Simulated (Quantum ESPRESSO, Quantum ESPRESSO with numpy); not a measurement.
# AlAs: strain of the first free axis against imposed strain, fitted and tested on a withheld row

System: AlAs, 1 Al and 1 As in the cell. From the study “AlAs under biaxial strain, [110] free”.

Method: DFT PBE, spin-orbit coupling, plane waves, PseudoDojo fully relativistic norm-conserving pseudopotentials, table fr-pbe-0.4-standard (Quantum ESPRESSO 7.5). Settings shared by all rows: cutoff 84 Ry, 6×6×6 k-mesh. Under compression the gap changes by -146 meV for each per cent of compression (line through 5 points, worst residual 22 meV). Under tension the gap changes by -38 meV for each per cent of tension (line through 4 points, worst residual 3 meV). Semilocal functionals usually give gaps that are too small, and light masses that are too light along with them.

In-plane strain imposed, axis [110] free; members that ran out of time are missing.

Results; the value marked ? is withheld:

| imposed strain | strain of the first free axis |
| --- | --- |
| -0.03 | 0.01999 |
| -0.02 | ? |
| -0.01 | 0.00611 |
| -0.005 | 0.00300 |
| 0 | 0.00017 |
| 0.005 | -0.00265 |
| 0.01 | -0.00539 |
| 0.02 | -0.01035 |

**Question.** Choose a law, fit it, and give the withheld strain of the first free axis (imposed strain = -0.02).

**Law.** Within linear elasticity a free axis answers in proportion to the imposed strain x; a constant takes up the residual stress of the start and a quadratic term the anharmonic part. In symbols, η = c0 + c1 x + c2 x².

**Fit.** Least squares on 7 rows gives c0 = 1.0501e-4, c1 = -0.577646 and c2 = 2.81838.

| imposed strain | computed | fit | computed − fit |
| --- | --- | --- | --- |
| -0.03 | 0.01999 | 0.019971 | 0.000019 |
| -0.01 | 0.00611 | 0.006163 | -0.000053 |
| -0.005 | 0.00300 | 0.003064 | -0.000064 |
| 0 | 0.00017 | 0.000105 | 0.000065 |
| 0.005 | -0.00265 | -0.002713 | 0.000063 |
| 0.01 | -0.00539 | -0.005390 | 0.000000 |
| 0.02 | -0.01035 | -0.010321 | -0.000029 |

The ratio is c1 = -0.578.

**Prediction.** At imposed strain = -0.02 the law predicts 0.012785. The computed value is 0.01278, within one unit of its last digit of the prediction. The row lies between fitted rows, so this is an interpolation. The miss is of the size of the rounding of the printed values.

Measured cost of this study's runs, whether or not they are used above (Quantum ESPRESSO's pw.x, PBE, spin-orbit, AlAs, 2 atoms, cutoff 84 Ry), all on 4 MPI ranks of Arm Neoverse V1, shared host:

| run | k-mesh | dense mesh | runs | wall time |
| --- | --- | --- | --- | --- |
| SCF | 6×6×6 | – | 3 | 14 to 20 s each |
| cell relaxation | 6×6×6 | – | 1 | 83 s |
| relaxation of atoms | 6×6×6 | – | 15 | 55 s to 3 min each |
| states at fixed density | 8×8×8 | 8×8×8 | 8 | 91 to 97 s each |
| bands at fixed density | – | – | 16 | 53 s to 3.7 min each |

Each time is that of one step. Some steps read the files of earlier runs, which need not all be listed here.

[Hosts, paths, dates, database ids (printed as entryN), source tags and the programs' standing remarks are cut or masked in the printed files.]
